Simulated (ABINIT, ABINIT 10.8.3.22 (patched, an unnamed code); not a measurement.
## K2LiAlH6 (Fm-3m): bands and cutoff in G0W0 with ABINIT

What does each rung of G0W0 on K2LiAlH6 (Fm-3m) cost, and what does it buy?

Method: LDA and many-body steps on it, plane waves, in ABINIT 10.8.3.22 (patched build).

## (1) The structure

It takes space group Fm-3m (No. 225, cubic). Conventional cell: a = 7.761 Å, b = 7.761 Å, c = 7.761 Å, α = 90.00°, β = 90.00°, γ = 90.00°. Nearest to K lie 12 H at 2.75 Å. Nearest to Li lie 6 H at 2.11 Å. Nearest to Al lie 6 H at 1.77 Å. Nearest to H lie 1 Al at 1.77 Å and 1 Li at 2.11 Å and 4 H at 2.50 Å and 4 K at 2.75 Å. Farther neighbours are not listed.

The cell and positions are those that the Materials Project relaxed with its own functionals (PBE, PBE+U or r2SCAN), kept fixed.

## (2) Empty states on the mesh, 2×2×2 mesh, 224 bands

This step: ABINIT 10.8.3.22 (patched build); DFT, LDA, plane waves, norm-conserving pseudopotentials.

The sums over transitions need many empty states on a uniform mesh; this step solves for them.

run.abi

```
acell 3*1.0 Angstrom
rprim 
  -0.000000000000 3.880349530400 3.880349530400
  3.880349530400 0.000000000000 3.880349530400
  3.880349530400 3.880349530400 0.000000000000
ntypat 4
znucl 19 3 13 1
natom 10
typat 1 1 2 3 4 4 4 4 4 4
xred 
  0.750000000000 0.750000000000 0.750000000000
  0.250000000000 0.250000000000 0.250000000000
  0.500000000000 0.500000000000 0.500000000000
  0.000000000000 -0.000000000000 -0.000000000000
  0.772107360000 0.227892640000 0.227892640000
  0.772107360000 0.227892640000 0.772107360000
  0.227892640000 0.772107360000 0.772107360000
  0.227892640000 0.772107360000 0.227892640000
  0.227892640000 0.227892640000 0.772107360000
  0.772107360000 0.772107360000 0.227892640000
pp_dirpath "pseudos"
pseudos "K.upf, Li.upf, Al.upf, H.upf"
ecut 33
ngkpt 2 2 2
nshiftk 1
shiftk 0 0 0
kptopt 1
chksymbreak 0
iscf -2
irdden 1
istwfk *1
nband 224
nbdbuf 20
tolwfr 1e-09
nstep 60
prtvol 0
indata_prefix "in"
outdata_prefix "out"
tmpdata_prefix "tmp"
```

The run is started by

```bash
$ abinit run.abi > log
```

Numbers of over 12 decimals in the logs are rounded to 6 here.

Log:

```text
.Version 10.8.3.22 of ABINIT. v10.8.2 released Aug 2026.

 Symmetries : space group Fm -3 m (#225); Bravais cF (face-center cubic)
[... echo of the input left out ...]
== DATASET  1 ==================================================================
-   mpi_nproc: 1, omp_nthreads: -1 (-1 if OMP is not activated)

--- !DatasetInfo
iteration_state: {dtset: 1, }
dimensions: {natom: 10, nkpt: 3, mband: 224, nsppol: 1, nspinor: 1, nspden: 1, mpw: 7144, }
cutoff_energies: {ecut:  33.0, pawecutdg:  -1.0, }
[...]
2.89365    2.89365    2.90233    2.90233    2.90233    2.91843    2.91843    2.91844
   2.93176    2.93178    2.93750    2.93751    2.93751    2.95621    2.98406    2.99078
 prteigrs : prtvol=0 or 1, do not print more k-points.

== END DATASET(S) ==============================================================
================================================================================

 -outvars: echo values of variables after computation  --------
            nband         224
             nkpt           3
          spgroup         225
 [... the other variables as echoed above ...]

 Calculation completed.
```

The job ended after 2.9 min (1 MPI rank of Arm Neoverse V2, shared host; peak memory 0.16 GiB).

This step gave:

- gap: 2.154 eV
- k of the valence top: 0.5, 0.5, 0
- k of the conduction bottom: 0, 0, 0
- least direct gap: 2.726 eV
- k points computed: 3
- lowest point of the top converged band, above the valence top: 70.7784 eV

On this mesh the gap is 2.154 eV.

The density comes from a self-consistent run that is not shown.

## (3) Screening, 2×2×2 mesh, 38 bands, screening to 62.6 eV

The RPA dielectric matrix is built and inverted for each q.

This step: RPA screening on LDA, plane waves, norm-conserving pseudopotentials.

run.abi, as its differences from that of step 2:

```diff
@@ -28,10 +28,11 @@
 chksymbreak 0
-iscf -2
-irdden 1
 istwfk *1
-nband 224
-nbdbuf 20
-tolwfr 1e-09
-nstep 60
-prtvol 0
+occopt 1
+irdwfk 1
+optdriver 3
+nband 38
+ecuteps 2.3
+inclvkb 2
+awtr 1
+symchi 1
 indata_prefix "in"
```

The run is started by

```bash
$ abinit run.abi > log
```

Log:

```text
.Version 10.8.3.22 of ABINIT. v10.8.2 released Aug 2026.

 Symmetries : space group Fm -3 m (#225); Bravais cF (face-center cubic)
[... echo of the input left out ...]
== DATASET  1 ==================================================================
-   mpi_nproc: 1, omp_nthreads: -1 (-1 if OMP is not activated)

--- !DatasetInfo
iteration_state: {dtset: 1, }
dimensions: {natom: 10, nkpt: 3, mband: 38, nsppol: 1, nspinor: 1, nspden: 1, mpw: 7144, }
cutoff_energies: {ecut:  33.0, pawecutdg:  -1.0, }
electrons: {nelect:   3.00000000E+01, charge:   0.00000000E+00, occopt:   1.00000000E+00, tsmear:   1.00000000E-02, }

 SCREENING: Calculation of the susceptibility and dielectric matrices

 Based on a program developped by R.W. Godby, V. Olevano, G. Onida, and L. Reining.
 Incorporated in ABINIT by V. Olevano, G.-M. Rignanese, and M. Torrent.
.Using double precision arithmetic ; gwpc =  8

[... cell and pseudopotentials left out ...]
--------------------------------------------------------------------------------

 ==== K-mesh for the wavefunctions ====
 Number of points in the irreducible wedge :     3
[... list of points left out ...]
 Together with 48 symmetry operations and time-reversal symmetry
 yields     8 points in the full Brillouin Zone.

 ==== Q-mesh for the screening function ====
 Number of points in the irreducible wedge :     3
[... list of points left out ...]
 Together with 48 symmetry operations and time-reversal symmetry
 yields     8 points in the full Brillouin Zone.

 setmesh: FFT mesh size selected  =    36x   36x   36
          total number of points  =        46656

 vcoul_init : cutoff-mode = AUXILIARY_FUNCTION
 q-points for optical limit:   1
     1)      0.000010    0.000020    0.000030

- screening: taking advantage of time-reversal symmetry
- Maximum band index for partially occupied states nbvw = 15
- Remaining bands to be divided among processors   nbcw = 23
- Number of bands treated by each node ~23

 Number of electrons calculated from density =   30.0000; Expected =   30.0000
 average of density, n =  0.038044
 r_s =    1.8445
 omega_plasma =   18.8147 [eV]

 calculating chi0 at frequencies [eV] :
  1    0.000000E+00    0.000000E+00
  2    0.000000E+00    1.881467E+01

--------------------------------------------------------------------------------
  q-point number  1        q = ( 0.000000, 0.000000, 0.000000) [r.l.u.]
--------------------------------------------------------------------------------
[... chi0 elements left out ...]
 For q-point:  0.000010 0.000020 0.000030
  dielectric constant =   4.2099
  dielectric constant without local fields =   4.7856

  Average fulfillment of the sum rule on Im[epsilon] for q-point    1 :     32.64  [%]
[... wings left out ...]
  q-point number  2        q = ( 0.500000, 0.000000, 0.000000) [r.l.u.]
--------------------------------------------------------------------------------
[... chi0 elements left out ...]
  Average fulfillment of the sum rule on Im[epsilon] for q-point    2 :     45.90  [%]

 [... 1 further q-points ...]
```

Wall time 9 s (1 MPI rank); peak memory 0.28 GiB.

Numbers from this step:

* ε∞ with local fields, on this mesh, along the program's q direction: 4.210
* the same without local fields: 4.786
* plasma frequency: 18.81 eV
* plane waves in the screening matrix: 137

Local fields lower ε∞ by 12 %. On a Γ-centred mesh this coarse the value itself is usually too large, while a short band sum pulls it down.

## (4) 38 bands, 62.6 eV

The self-energy is evaluated for the states that the input lists, and the levels follow from it, in one-shot runs by the linearised quasiparticle equation.

This step: G0W0 on LDA, plane waves, norm-conserving pseudopotentials.

run.abi, as its differences from that of step 3:

```diff
@@ -31,8 +31,17 @@
 irdwfk 1
-optdriver 3
+optdriver 4
 nband 38
+gwcalctyp 0
+ecutsigx 33
+symsigma 1
+nkptgw 2
+kptgw 
+  0.5000000000 0.5000000000 0.0000000000
+  0.0000000000 0.0000000000 0.0000000000
+bdgw 
+  14 18
+  14 19
 ecuteps 2.3
-inclvkb 2
-awtr 1
-symchi 1
+irdscr 1
+ppmodel 1
 indata_prefix "in"
```

The run is started by

```bash
$ abinit run.abi > log
```

Log:

```text
.Version 10.8.3.22 of ABINIT. v10.8.2 released Aug 2026.

 Symmetries : space group Fm -3 m (#225); Bravais cF (face-center cubic)
[... echo of the input left out ...]
== DATASET  1 ==================================================================
-   mpi_nproc: 1, omp_nthreads: -1 (-1 if OMP is not activated)

--- !DatasetInfo
iteration_state: {dtset: 1, }
dimensions: {natom: 10, nkpt: 3, mband: 38, nsppol: 1, nspinor: 1, nspden: 1, mpw: 7144, }
cutoff_energies: {ecut:  33.0, pawecutdg:  -1.0, }
electrons: {nelect:   3.00000000E+01, charge:   0.00000000E+00, occopt:   1.00000000E+00, tsmear:   1.00000000E-02, }

 SIGMA: Calculation of the GW corrections

 Based on a program developped by R.W. Godby, V. Olevano, G. Onida, and L. Reining.
 Incorporated in ABINIT by V. Olevano, G.-M. Rignanese, and M. Torrent.
.Using double precision arithmetic ; gwpc =  8

[... cell and pseudopotentials left out ...]
--------------------------------------------------------------------------------

 ==== K-mesh for the wavefunctions ====
 Number of points in the irreducible wedge :     3
[... list of points left out ...]
 Together with 48 symmetry operations and time-reversal symmetry
 yields     8 points in the full Brillouin Zone.

 ==== Q-mesh for screening function ====
 Number of points in the irreducible wedge :     3
[... list of points left out ...]
 Together with 48 symmetry operations and time-reversal symmetry
 yields     8 points in the full Brillouin Zone.

 vcoul_init : cutoff-mode = AUXILIARY_FUNCTION
 q-points for optical limit:   1
     1)      0.000010    0.000020    0.000030
 setmesh: FFT mesh size selected  =    54x   54x   54
          total number of points  =       157464

 Number of electrons calculated from density =   30.0000; Expected =   30.0000
 average of density, n =  0.038044
 r_s =    1.8445
 omega_plasma =   18.8147 [eV]

 === KS Band Gaps ===
  >>>> For spin  1
   Minimum direct gap =   2.7262 [eV], located at k-point      :   0.0000  0.0000  0.0000
   Fundamental gap    =   2.1545 [eV], Top of valence bands at :   0.5000  0.5000  0.0000
                                       Bottom of conduction at :   0.0000  0.0000  0.0000
 SIGMA fundamental parameters:
 PLASMON POLE MODEL  1
 number of plane-waves for SigmaX                 7119
 number of plane-waves for SigmaC and W            137
 number of plane-waves for wavefunctions          7119
 number of bands                                    38
 number of independent spin polarizations            1
 number of spinorial components                      1
 number of k-points in IBZ                           3
 number of q-points in IBZ                           3
 number of symmetry operations                      48
 number of k-points in BZ                            8
 number of q-points in BZ                            8
 number of frequencies for dSigma/dE                 9
 frequency step for dSigma/dE [eV]                0.25
 number of omega for Sigma on real axis              0
 max omega for Sigma on real axis  [eV]           0.00
 zcut for avoiding poles [eV]                     0.10

 EPSILON^-1 parameters (SCR file):
 dimension of the eps^-1 matrix on file            137
 dimension of the eps^-1 matrix used               137
 number of plane-waves for wavefunctions          7119
 number of bands                                    38
 number of q-points in IBZ                           3
 number of frequencies                               2
 number of real frequencies                          1
 number of imag frequencies                          1

 matrix elements of self-energy operator (all in [eV])

 Perturbative Calculation

--- !SelfEnergy_ee
iteration_state: {dtset: 1, }
kpoint     : [   0.500,    0.500,    0.000, ]
spin       : 1
KS_gap     :    3.368
QP_gap     :    5.653
Delta_QP_KS:    2.285
data: !SigmaeeData |
     Band     E0 <VxcDFT>   SigX SigC(E0)      Z dSigC/dE  Sig(E)    E-E0       E
       14  -0.020 -10.407 -13.655   2.650   0.798  -0.253 -10.884  -0.478  -0.498
       15   2.200 -11.328 -14.264   2.628   0.813  -0.230 -11.579  -0.251   1.950
       16   5.569  -8.666  -3.769  -2.496   0.847  -0.181  -6.632   2.034   7.603
       17   6.928  -8.995  -3.828  -2.526   0.840  -0.191  -6.776   2.219   9.147
       18   6.928  -8.995  -3.828  -2.526   0.840  -0.191  -6.776   2.219   9.147

--- !SelfEnergy_ee
iteration_state: {dtset: 1, }
kpoint     : [   0.000,    0.000,    0.000, ]
spin       : 1
KS_gap     :    2.726
QP_gap     :    4.708
Delta_QP_KS:    1.981
data: !SigmaeeData |
     Band     E0 <VxcDFT>   SigX SigC(E0)      Z dSigC/dE  Sig(E)    E-E0       E
       14   1.629 -10.927 -13.778   2.558   0.811  -0.233 -11.165  -0.238   1.391
       15   1.629 -10.927 -13.778   2.558   0.811  -0.233 -11.165  -0.238   1.391
       16   4.355  -8.665  -4.226  -2.355   0.836  -0.196  -6.922   1.743   6.098
       17   7.342  -8.598  -3.679  -2.476   0.839  -0.191  -6.547   2.051   9.393
       18   7.342  -8.598  -3.679  -2.476   0.839  -0.191  -6.547   2.051   9.393
       19   7.342  -8.598  -3.679  -2.476   0.839  -0.191  -6.547   2.051   9.393

== END DATASET(S) ==============================================================
================================================================================

 -outvars: echo values of variables after computation  --------
           etotal      0.0000000000E+00
            nband          38
             nkpt           3
          spgroup         225
 [... the other variables as echoed above ...]

 Calculation completed.
```

Run time: 5.5 s. Hardware: 1 MPI rank; peak memory 0.29 GiB.

Numbers from this step:

- G0W0 gap on the points computed: 4.148 eV
- starting gap on the mesh: 2.154 eV
- k of the valence top: 0.5, 0.5, 0
- k of the conduction bottom: 0, 0, 0
- Z at the valence top: 0.813
- Z at the conduction bottom: 0.836
- least direct G0W0 gap on the computed points: 4.707 eV

The gap on the mesh goes from 2.15 eV to 4.15 eV, a correction of +1.99 eV.

## (5) Screening, 2×2×2 mesh, 92 bands, screening to 114.3 eV

This step: RPA screening on LDA, plane waves, norm-conserving pseudopotentials.

run.abi, as its differences from that of step 4:

```diff
@@ -31,17 +31,8 @@
 irdwfk 1
-optdriver 4
-nband 38
-gwcalctyp 0
-ecutsigx 33
-symsigma 1
-nkptgw 2
-kptgw 
-  0.5000000000 0.5000000000 0.0000000000
-  0.0000000000 0.0000000000 0.0000000000
-bdgw 
-  14 18
-  14 19
-ecuteps 2.3
-irdscr 1
-ppmodel 1
+optdriver 3
+nband 92
+ecuteps 4.2
+inclvkb 2
+awtr 1
+symchi 1
 indata_prefix "in"
```

The run is started by

```bash
$ abinit run.abi > log
```

Log:

```text
.Version 10.8.3.22 of ABINIT. v10.8.2 released Aug 2026.

 Symmetries : space group Fm -3 m (#225); Bravais cF (face-center cubic)
[... echo of the input left out ...]
== DATASET  1 ==================================================================
-   mpi_nproc: 1, omp_nthreads: -1 (-1 if OMP is not activated)

--- !DatasetInfo
iteration_state: {dtset: 1, }
dimensions: {natom: 10, nkpt: 3, mband: 92, nsppol: 1, nspinor: 1, nspden: 1, mpw: 7144, }
cutoff_energies: {ecut:  33.0, pawecutdg:  -1.0, }
electrons: {nelect:   3.00000000E+01, charge:   0.00000000E+00, occopt:   1.00000000E+00, tsmear:   1.00000000E-02, }

 SCREENING: Calculation of the susceptibility and dielectric matrices

 Based on a program developped by R.W. Godby, V. Olevano, G. Onida, and L. Reining.
 Incorporated in ABINIT by V. Olevano, G.-M. Rignanese, and M. Torrent.
.Using double precision arithmetic ; gwpc =  8

[... cell and pseudopotentials left out ...]
--------------------------------------------------------------------------------

 ==== K-mesh for the wavefunctions ====
 Number of points in the irreducible wedge :     3
[... list of points left out ...]
 Together with 48 symmetry operations and time-reversal symmetry
 yields     8 points in the full Brillouin Zone.

 ==== Q-mesh for the screening function ====
 Number of points in the irreducible wedge :     3
[... list of points left out ...]
 Together with 48 symmetry operations and time-reversal symmetry
 yields     8 points in the full Brillouin Zone.

 setmesh: FFT mesh size selected  =    40x   40x   40
          total number of points  =        64000

 vcoul_init : cutoff-mode = AUXILIARY_FUNCTION
 q-points for optical limit:   1
     1)      0.000010    0.000020    0.000030

- screening: taking advantage of time-reversal symmetry
- Maximum band index for partially occupied states nbvw = 15
- Remaining bands to be divided among processors   nbcw = 77
- Number of bands treated by each node ~77

 Number of electrons calculated from density =   30.0000; Expected =   30.0000
 average of density, n =  0.038044
 r_s =    1.8445
 omega_plasma =   18.8147 [eV]

 calculating chi0 at frequencies [eV] :
  1    0.000000E+00    0.000000E+00
  2    0.000000E+00    1.881467E+01

--------------------------------------------------------------------------------
  q-point number  1        q = ( 0.000000, 0.000000, 0.000000) [r.l.u.]
--------------------------------------------------------------------------------
[... chi0 elements left out ...]
 For q-point:  0.000010 0.000020 0.000030
  dielectric constant =   4.2331
  dielectric constant without local fields =   4.8243

  Average fulfillment of the sum rule on Im[epsilon] for q-point    1 :     60.18  [%]
[... wings left out ...]
  q-point number  2        q = ( 0.500000, 0.000000, 0.000000) [r.l.u.]
--------------------------------------------------------------------------------
[... chi0 elements left out ...]
  Average fulfillment of the sum rule on Im[epsilon] for q-point    2 :     66.55  [%]

 [... 1 further q-points ...]
```

It took 29 s on 1 MPI rank; peak memory 0.46 GiB.

Numbers from this step:

| Quantity | Value |
| --- | --- |
| ε∞ with local fields, on this mesh, along the program's q direction | 4.233 |
| the same without local fields | 4.824 |
| plasma frequency | 18.81 eV |
| plane waves in the screening matrix | 331 |

[end of part 1 of 2]

[Paths, hosts, dates, memory and timing lines, banners, echoed tables and standing remarks are left out of the program output.]

[Logs are printed without paths, hosts, clocks, repeated set-up lines and the standing remarks that a program may print on its own settings, such as how far it seeks lower states.]

[Runs of the session that timed out or met a known fault of the program may be left out.]

[Hosts, paths, dates, database ids (printed as entryN), source tags and the programs' standing remarks are cut or masked in the printed files.]

[G0W0 gaps are taken among the corrected bands and points alone; a level outside them can change the order at an edge.]

[Where the unnamed code stands beside ABINIT at settings called matched, ABINIT's density can come from a denser mesh and the files from another edition; pairs whose starting gaps differed by over 0.03 eV were left out, so agreement reads better than it is.]
